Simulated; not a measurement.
## V_O-H in SiO2 (P3_121): charge-transition levels and formation energies

Charge states of V_O-H in SiO2 (P3_121), set against the band edges. Model: a cell of 72 host atoms with 1 O taken out and 1 H put in.

Method: place-levels on r2SCAN runs: charge-transition levels and formation energies with image-charge correction and potential alignment at the atomic sites; PAW set soft_1.

### 1. The starting structure

The cell holds 72 atoms: 24 Si, 47 O and 1 H. Cell: a = 9.842 Å, b = 9.842 Å, c = 10.833 Å, α = 90.0°, β = 90.0°, γ = 120.0°. It derives from SiO2 (space group P3_121). Nearest the centre at fractional (0.293, 0.428, 0.559): H72 at 0.09 Å, Si10 at 1.61 Å, Si29 at 1.62 Å, O15 at 2.62 Å, O33 at 2.62 Å, O9 at 2.62 Å, O34 at 2.64 Å, O4 at 2.65 Å.

Known beforehand: the electronic dielectric constant, (2.49, 2.49, 2.52), and the static one, (4.64, 4.64, 4.86), computed on the host (DFPT, PBEsol, on the r2SCAN cell), and a cell off the functional's own equilibrium shifts the ionic part.

The cell's shortest repeat is 9.8 Å.

### 2. Charge states

Levels follow from differences of total energies between charge states, each relaxed by itself.

Each atom starts 0.05 Å or so off its site in a random direction. Forces are taken at one point at (¼, ¼, ¼). The cell holds 1 electron fewer than the neutral one, with a uniform background that keeps it neutral on the whole.

The sampling was tested on the host first: at the k-points planned (1x1x1 shifted 0.25 0.25 0.25) its energy lies 0.000 eV an atom from the dense-mesh value, under the bound of 0.02 eV set for this test; that bounds the host's error, not the defect's.

One state's input; the others differ in charge, spin, start and seed, and in occupations where the table says so.

The input, qp1.relax/input.yaml:

```yaml
crystal:
  lattice:
    - [9.84220413, 0.0, 0.0]
    - [-4.92110207, 8.52359881, 0.0]
    - [0.0, 0.0, 10.83306953]
  atoms:
    - { symbol: Si, position: [0.26551436, 0.26551436, 0.0] }
    - { symbol: Si, position: [0.0, 0.23448564, 0.33333333] }
[... 1 atom line left out ...]
    - { symbol: O, position: [0.13451903, 0.2066065, 0.39229212] }
[... 4 atom lines left out ...]
    - { symbol: O, position: [0.42791253, 0.2933935, 0.44104122] }
    - { symbol: Si, position: [0.26551436, 0.26551436, 0.5] }
    - { symbol: Si, position: [0.0, 0.23448564, 0.83333333] }
[... 2 atom lines left out ...]
    - { symbol: O, position: [0.07208747, 0.36548097, 0.72562545] }
    - { symbol: O, position: [0.2066065, 0.13451903, 0.60770788] }
[... 9 atom lines left out ...]
    - { symbol: O, position: [0.36548097, 0.57208747, 0.27437455] }
    - { symbol: O, position: [0.42791253, 0.7933935, 0.44104122] }
    - { symbol: Si, position: [0.26551436, 0.76551436, 0.5] }
[... 1 atom line left out ...]
    - { symbol: Si, position: [0.23448564, 0.5, 0.66666667] }
[... 3 atom lines left out ...]
    - { symbol: O, position: [0.2066065, 0.63451903, 0.60770788] }
    - { symbol: O, position: [0.36548097, 0.57208747, 0.77437455] }
[... 9 atom lines left out ...]
    - { symbol: O, position: [0.92791253, 0.2933935, 0.44104122] }
[... 5 atom lines left out ...]
    - { symbol: O, position: [0.57208747, 0.36548097, 0.72562545] }
[... 4 atom lines left out ...]
    - { symbol: Si, position: [0.5, 0.73448564, 0.33333333] }
[... 1 atom line left out ...]
    - { symbol: O, position: [0.63451903, 0.7066065, 0.39229212] }
[... 6 atom lines left out ...]
    - { symbol: Si, position: [0.5, 0.73448564, 0.83333333] }
[... 4 atom lines left out ...]
    - { symbol: O, position: [0.7066065, 0.63451903, 0.60770788] }
[... 2 atom lines left out ...]
    - { symbol: H, position: [0.294817, 0.436772, 0.562337] }
  host:
    repeats: [2, 2, 2]
    atoms:
      - { symbol: Si, position: [0.53102872, 0.53102872, 0.0] }
      - { symbol: Si, position: [0.0, 0.46897128, 0.66666667] }
      # ... 7 more atoms of the perfect host
total_charge: 1
basis:
  ecutwfc: 500
  xc_grid: 2
hamiltonian:
  xc: r2scan
  pseudopotentials: { kind: paw, paw: { folder: soft_1 } }
kpoints:
  mp_grid: { grid: [1, 1, 1], shift: [0.25, 0.25, 0.25] }
scf:
  occupations: { method: fixed }
  max_iter: 80
output:
  forces: true
  charged_corrections:
    epsilon: [2.49, 2.49, 2.52]
    static_epsilon: [4.64, 4.64, 4.86]
    defect_position: [0.293394, 0.427913, 0.558959]
relax:
  f_tol: 0.02
  max_steps: 80
  random_displacement: { amplitude: 0.05, seed: 8143 }
checkpoint:
  write: "../qp1.relax.run"
  compress: false
  write_wavefunctions: true
  write_every: 100000
```

Run with:

```console
$ dft run input.yaml --threads 8 --pin off --max-ram 15073MiB --backend cpu --events-out ev --progress --plain --runs-dir out
```

The relaxed structure is kept and the sampling changed to a 2×2×2 shifted mesh.

The run of this state that the levels use, under r2SCAN:

The input, qp1.point/input.yaml:

```yaml
crystal:
  checkpoint: "../qp1.relax.run"
  host: checkpoint
total_charge: 1
basis:
  ecutwfc: 500
  xc_grid: 2
hamiltonian:
  xc: r2scan
  pseudopotentials: { kind: paw, paw: { folder: soft_1 } }
kpoints:
  mp_grid: { grid: [2, 2, 2], shift: [0.5, 0.5, 0.5] }
scf:
  occupations: { method: fermi_dirac, width: 0.01 }
  max_iter: 80
output:
  forces: true
  eigenvalues: true
  charged_corrections:
    epsilon: [2.49, 2.49, 2.52]
    static_epsilon: [4.64, 4.64, 4.86]
    defect_position: [0.293394, 0.427913, 0.558959]
  eigenstates: { localisation: true }
  populations: true
  band_densities: [{ bands: [v1, v1] }, { bands: [c1, c1] }]
  write_density: true
  write_potential: true
  volumetric_format: npy
checkpoint:
  read: "../qp1.relax.run"
  write: "../qp1.point.run"
  compress: false
  write_wavefunctions: false
  write_every: 100000
```

Relaxations under r2SCAN at one point at (¼, ¼, ¼); times on 8 threads of Arm Neoverse V2, shared host:

```
charge  moment (μB)  occupations    outcome  steps  largest displacement against the far atoms (Å)     time
     0            1        fixed  converged      9                                            0.29  2.5 min
    +1            0        fixed  converged      8                                            0.27     69 s
    +1            2        fixed  converged     10                                            0.33  3.8 min
    +2            1        fixed  converged     11                                            0.23  4.5 min
```

Single points under r2SCAN at a 2×2×2 shifted mesh; times on 8 threads of Arm Neoverse V2, shared host:

| charge | moment (μB) | occupations | outcome | time |
| --- | --- | --- | --- | --- |
| 0 | 1 | fermi-dirac | converged | 98 s |
| +1 | 0 | fermi-dirac | converged | 42 s |
| +1 | 2 | fermi-dirac | converged | 2.6 min |
| +2 | 1 | fermi-dirac | converged | 3.2 min |

Distances (Å) from the ideal centre to the nearest atoms after relaxation with r2SCAN:

```csv
charge,moment (μB),1.,2.,3.,4.,5.,6.
0,1,H 0.36,Si 1.72,Si 1.84,O 2.55,O 2.76,O 2.78
+1,0,H 0.19,Si 1.67,Si 1.71,O 2.41,O 2.54,O 2.57
+1,2,H 0.38,Si 1.72,Si 1.86,O 2.54,O 2.74,O 2.79
+2,1,H 0.16,Si 1.69,Si 1.69,O 2.45,O 2.55,O 2.56
```

### 3. place-levels, r2SCAN

A charged cell interacts with its images and the background, and its potential has another zero than the host's. place-levels removes the first by a point-charge model, screened by the static dielectric constant since the ions have relaxed around the charge, and the second by comparing potentials at atoms far from the defect.

The host is a run of the defect-free crystal in the same cutoffs, grids and k-points, so that basis and sampling errors cancel in part in the differences. The host is run in a cell of 9 atoms on a matching mesh. Its band edges are searched through the zone by a band path, so the gap is smaller than, or equal to, that on the mesh. Chemical potentials are energies per atom of O (O2 molecule) and H (H2 molecule), run with the same functional and cutoff.

The input, levels.point.yaml:

```yaml
host:
  run: host.point.run
states: [q0_M1.point.run, qp1.point.run, qp1_M2.point.run, qp2_M1.point.run]
geometry_from:
  q0_M1.point.run: q0_M1.relax.run
  qp1.point.run: qp1.relax.run
  qp1_M2.point.run: qp1_M2.relax.run
  qp2_M1.point.run: qp2_M1.relax.run
  host.point.run: host.relax.run
chemical_potentials:
  O:
    energy: -565.989614
    dataset: <sha256 of the dataset>
  H:
    energy: -15.945394
    dataset: "<sha256 of the dataset>"
epsilon: [2.49, 2.49, 2.52]
static_epsilon: [4.64, 4.64, 4.86]
vertical:
  - { from: qp1.point.run, to: qp1.point_neutral.run }
  - { from: qp1_M2.point.run, to: qp1_M2.point_neutral.run }
  - { from: qp2_M1.point.run, to: qp2_M1.point_neutral.run }
```

Run with:

```console
$ dft place-levels levels.point.yaml -- --threads 8 --pin off --max-ram 15073MiB
```

Numbers of over 12 decimals in the logs are rounded to 6 here.

The program printed:

```text
[... repeated set-up lines and file paths are left out, and long positions are rounded to six places ...]
(+2/+1) 0.000 eV above the valence edge (-0.756 eV without the band-filling correction), 6.602 eV under the conduction edge
(+1/0) 4.114 eV above the valence edge, 2.488 eV under the conduction edge
formation energy of charge +2: +3.015 eV with the Fermi level at the valence edge
formation energy of charge +1: +3.015 eV with the Fermi level at the valence edge
formation energy of charge 0: +7.129 eV with the Fermi level at the valence edge
vertical +1 to 0: no energy, since no alignment is typed
  the change from vertical[0].from (qp1.point.run) to vertical[0].to (qp1.point_neutral.run): by its potential at epsilon [2.49, 2.49, 2.52] it stands at 0.270 0.391 0.581, with an rms radius of about 1.7 Å (0.5 1.2 1.2 Å across the planes of the cell's [...]
vertical +1 to 0: no energy, since no alignment is typed
  the change from vertical[1].from (qp1_M2.point.run) to vertical[1].to (qp1_M2.point_neutral.run): by its potential at epsilon [2.49, 2.49, 2.52] it is spread over the cell along a vector, with an rms radius of about 6.7 Å (2.9 3.0 5.2 Å across the planes of [...]
vertical +2 to 0: no energy, since no alignment is typed
  the change from vertical[2].from (qp2_M1.point.run) to vertical[2].to (qp2_M1.point_neutral.run): by its potential at epsilon [2.49, 2.49, 2.52] it stands at 0.264 0.410 0.575, with an rms radius of about 3.8 Å (2.0 2.0 2.6 Å across the planes of the cell's [...]
  edges by r2scan, gap 6.602 eV; the host is sampled to repeats of 19.68 Å
  the defect's cells are sampled to repeats of 19.68 Å, like sampling
  charge +2: -42172.6074 eV with its correction of +1.040 eV, at epsilon [4.64, 4.64, 4.86], aligned at sites: -0.3757 eV, mean over 36 atomic sites at or beyond 4.92 Å from the defect at [0.2934, 0.4279, 0.5590], with -0.007799 for the charge's moments and [...]
  states[3] (qp2_M1.point.run): levels filled in part (TS 0.011 eV): its energy is of no whole electron's
  charge +1: -42171.3536 eV with its correction of +0.338 eV, at epsilon [4.64, 4.64, 4.86], aligned at sites: -0.1099 eV, mean over 36 atomic sites at or beyond 4.92 Å from the defect at [0.2934, 0.4279, 0.5590], with +0.000270 for the charge's moments and [...]
  charge 0: +0.000 eV for its dipole among its images, +0.000 omitted
  charge +1: states[2] (qp1_M2.point.run) stands 4.385 eV higher, with a moment of 2.00 μB against 0.00
  states[2] (qp1_M2.point.run): levels filled in part (TS 0.010 eV): its energy is of no whole electron's
  of states[3] (qp2_M1.point.run): it parts from the run at its places by a charge that spreads by about 2 Å along one vector (1.5 Å or more is wide), by its potential at epsilon [2.49, 2.49, 2.52], taken for that of held ions (one typed too small widens it), [...]
  of states[1] (qp1.point.run): its displacements don't fall off away from the defect: farther atoms stand 0.029 Å off the host's places. [...]
  of states[0] (q0_M1.point.run): its displacements don't fall off away from the defect: farther atoms stand 0.034 Å off the host's places. [...]
  of states[2] (qp1_M2.point.run): it parts from the run at its places by a charge that spreads by about 5.2 Å along one vector (1.9 Å or more is wide), by its potential at epsilon [2.49, 2.49, 2.52], taken for that of held ions (one typed too small widens [...]
  of vertical[0].from (qp1.point.run): its displacements don't fall off away from the defect: farther atoms stand 0.029 Å off the host's places. [...]
  of vertical[0].to (qp1.point_neutral.run): its displacements don't fall off away from the defect: farther atoms stand 0.029 Å off the host's places. [...]
  vertical[1].from (qp1_M2.point.run): levels filled in part (TS 0.010 eV): its energy is of no whole electron's
  of vertical[1].from (qp1_M2.point.run): its displacements don't fall off away from the defect: farther atoms stand 0.039 Å off the host's places. [...]
  of vertical[1].to (qp1_M2.point_neutral.run): its displacements don't fall off away from the defect: farther atoms stand 0.039 Å off the host's places. [...]
  vertical[2].from (qp2_M1.point.run): levels filled in part (TS 0.011 eV): its energy is of no whole electron's
  of vertical[2].from (qp2_M1.point.run): its displacements don't fall off away from the defect: farther atoms stand 0.022 Å off the host's places. [...]
  of vertical[2].to (qp2_M1.point_neutral.run): its displacements don't fall off away from the defect: farther atoms stand 0.022 Å off the host's places. [...]
```

Run time: 0.41 s. Hardware: 8 threads of Arm Neoverse V2, shared host.

Levels between the charges placed, in eV above the valence top:

```
        gap (eV)  (+2/+1)  (+1/0)
r2SCAN      6.60     0.00    4.11
```

Corrections by state:

| charge | moment (μB) | image terms and alignment (eV) | band filling (eV) | ε used | over the lowest of its charge, as the program ranks them, band filling apart (eV) |
| --- | --- | --- | --- | --- | --- |
| +2 | 1.0 | 1.040 | -0.756 | principal values (4.64, 4.64, 4.86) | 0.000 |
| +1 | 0.0 | 0.338 | - | principal values (4.64, 4.64, 4.86) | 0.000 |
| 0 | 1.0 | 0.000 | - | - | 0.000 |
| +1 | 2.0 | 0.169 | - | principal values (4.64, 4.64, 4.86) | 4.385 |

The charged structures listed were also run neutral, and place-levels reads from each pair, by the potential or the spins, how wide the charge is by which they differ; that can be the carrier of either run.

```
charge  rms radius (Å)  spread where it is widest against the cell (Å)  wide from (Å)  reading
    +2             3.8                                            2.04           1.48     wide
    +1             1.7                                            1.21           1.48   narrow
```

The neutral runs of these pairs need not share the spin of the lowest neutral state, and very wide values only mean spread over the cell.

From the program's caveats on the states, each cut to its opening words:

- charge +2 (1 μB): it parts from the run at its places by a charge that spreads by about 2 Å along one vector (1.5 Å or more is wide), by its potential at epsilon [2.49, 2.49, [...]
- charge +2 (1 μB): a band-filling correction moves a carrier to the host's band edge, which changes its energy by -0.756 eV
- charge +2 (1 μB): its alignment with the host at atomic sites is doubtful: the mean over the far sites moves by +0.1273 eV from their farther parts to their nearer, more than [...]
- charge +2 (1 μB): its displacements don't fall off away from the defect: farther atoms stand 0.022 Å off the host's places
- charge +2 (1 μB), 0 (1 μB), +1 (2 μB): flagged: stability check not made
- charge +1: its displacements don't fall off away from the defect: farther atoms stand 0.029 Å off the host's places
- charge 0 (1 μB): its displacements don't fall off away from the defect: farther atoms stand 0.034 Å off the host's places
- charge +1 (2 μB): it parts from the run at its places by a charge that spreads by about 5.2 Å along one vector (1.9 Å or more is wide), by its potential at epsilon [2.49, 2.49, [...]
- charge +1 (2 μB): its alignment with the host at atomic sites is doubtful: the mean over the far sites moves by +0.0730 eV from their farther parts to their nearer, more than [...]
- charge +1 (2 μB): its displacements don't fall off away from the defect: farther atoms stand 0.039 Å off the host's places
- charge +1 (2 μB): its moments are held at its close (magnetization.spin_locking), by a field of 1.841 eV a Bohr magneton, and its energy and levels are of the state that this [...]

The host's formation energy from the elements is -3.018 eV per atom; it sets how far the chemical potentials can move.

Limit set by the element alone; other compounds of these elements are not counted. Chemical potentials from the elements' reference states: O 0.00 eV, Si -9.06 eV, H 0.00 eV. Formation energies (O-rich), with the Fermi level at the valence top and at the conduction bottom (gap 6.60 eV):

| charge | at valence top (eV) | at conduction bottom (eV) | correction included (eV) |
| --- | --- | --- | --- |
| +2 | 3.02 | 16.22 | 0.28 |
| +1 | 3.02 | 9.62 | 0.34 |
| 0 | 7.13 | 7.13 | 0.00 |

(Fermi level (eV), lowest formation energy (eV)): (0.00, 3.02), (0.60, 3.61), (1.20, 4.21), (1.80, 4.81), (2.40, 5.41), (3.00, 6.01), (3.60, 6.62), (4.20, 7.13), (4.80, 7.13), (5.40, 7.13), (6.00, 7.13), (6.60, 7.13)

Limit set by the element alone; other compounds of these elements are not counted. Chemical potentials from the elements' reference states: Si 0.00 eV, O -4.53 eV, H 0.00 eV. Formation energy by charge state (Si-rich; gap 6.60 eV):

```csv
charge,at valence top (eV),at conduction bottom (eV),correction included (eV)
+2,-1.51,11.69,0.28
+1,-1.51,5.09,0.34
0,2.60,2.60,0.00
```

Fermi level (eV), lowest formation energy (eV) and a bar from the least value:
```
     0.00      -1.51 
     0.60      -0.91 ####
     1.20      -0.31 #########
     1.80       0.29 #############
     2.40       0.89 #################
     3.00       1.49 ######################
     3.60       2.09 ##########################
     4.20       2.60 ##############################
     4.80       2.60 ##############################
     5.40       2.60 ##############################
     6.00       2.60 ##############################
     6.60       2.60 ##############################
```

### 4. Effect of the sampling

The relaxations' own energies give the levels at their sampling, for comparison.

The input, levels.relax_mesh.yaml:

```yaml
host:
  run: host.relax.run
states: [q0_M1.relax.run, qp1.relax.run, qp1_M2.relax.run, qp2_M1.relax.run]
chemical_potentials:
  O:
    energy: -565.989614
    dataset: <sha256 of the dataset>
  H:
    energy: -15.945394
    dataset: "<sha256 of the dataset>"
```

Run with:

```console
$ dft place-levels levels.relax_mesh.yaml -- --threads 8 --pin off --max-ram 15073MiB
```

The program printed:

```text
[...]
(+1/0) 4.118 eV above the valence edge, 2.484 eV under the conduction edge
formation energy of charge +2: +3.014 eV with the Fermi level at the valence edge
formation energy of charge +1: +3.014 eV with the Fermi level at the valence edge
formation energy of charge 0: +7.132 eV with the Fermi level at the valence edge
  edges by r2scan, gap 6.602 eV; the host is sampled to repeats of 14.64 Å
[... the lines on each state left out ...]
```

It took 0.12 s on 8 threads.

Levels between neighbouring charges, in eV above the valence top:

|  | gap (eV) | (+2/+1) | (+1/0) |
| --- | --- | --- | --- |
| one point at (¼, ¼, ¼) | 6.60 | 0.00 | 4.12 |
| a 2×2×2 shifted mesh | 6.60 | 0.00 | 4.11 |

Going from one point at (¼, ¼, ¼) to a 2×2×2 shifted mesh moves the levels that carry no band-filling term by up to 0.00 eV and formation energies against the elements by up to 0.00 eV; band-filling terms, which differ between samplings, are in these energies.

### 5. Outcome

```json
{
 "gap of the host": "6.60 eV (r2SCAN)",
 "level (plus 2/plus 1)": "0.00 eV above the valence top (-0.76 eV above the valence top without the band-filling term)",
 "level (plus 1/0)": "4.11 eV above the valence top",
 "lowest of the charges placed, just above the valence top (0.02 eV)": "+1",
 "lowest of the charges placed, just below the conduction bottom (0.02 eV)": "0",
 "lowest formation energy at mid-gap of the charges run, O-rich": "6.32 eV",
 "lowest formation energy at mid-gap of the charges run, Si-rich": "1.79 eV"
}
```

**Reading.** Of the charges placed (0, +1 and +2), the lowest changes at 4.11 eV (+1/0) above the valence top, in a gap of 6.60 eV. Charges below 0 were not placed, so these runs say nothing of levels that involve them. States placed: +2 at 1 μB; +1 at 0 μB and 2 μB; 0 at 1 μB. Other spin states or structures, where not listed, weren't placed. The program finds carriers beyond a band edge of the host and adds a band-filling term at charge +2 (-0.76 eV); steps to such a charge show no bound level, and a defect level inside a band would be read the same way. H is taken at its element; compounds, which aren't counted here, bound the chemical potentials and would shift these formation energies. Going from one point at (¼, ¼, ¼) to a 2×2×2 shifted mesh moves the levels that carry no band-filling term by up to 0.00 eV and formation energies against the elements by up to 0.00 eV; band-filling terms, which differ between samplings, are in these energies. The program doubts the alignment of potentials for at least one state, a sign that the cell is small. What this leaves open: r2SCAN makes the gap too small and tends to spread out bound carriers; where a gas molecule sets a chemical potential or the host's formation energy, its binding is uncorrected; force components of up to 0.12 eV/Å remain in a run at the final settings.

[Logs are printed without paths, hosts, clocks, repeated set-up lines and the standing remarks that a program may print on its own settings, such as how far it seeks lower states.]

[Hosts, paths, dates, database ids (printed as entryN), source tags and the programs' standing remarks are cut or masked in the printed files.]

[Where a table of states has a column of steps, it counts the stored structures, which are thinned; the runs took as many ionic steps or more.]

[A defect's name tells the site on which it was built; relaxed atoms can leave that site.]

[For some hosts the program warned that the k-mesh of the response run may be too coarse for force constants and the static dielectric constant; such warnings are not shown here.]
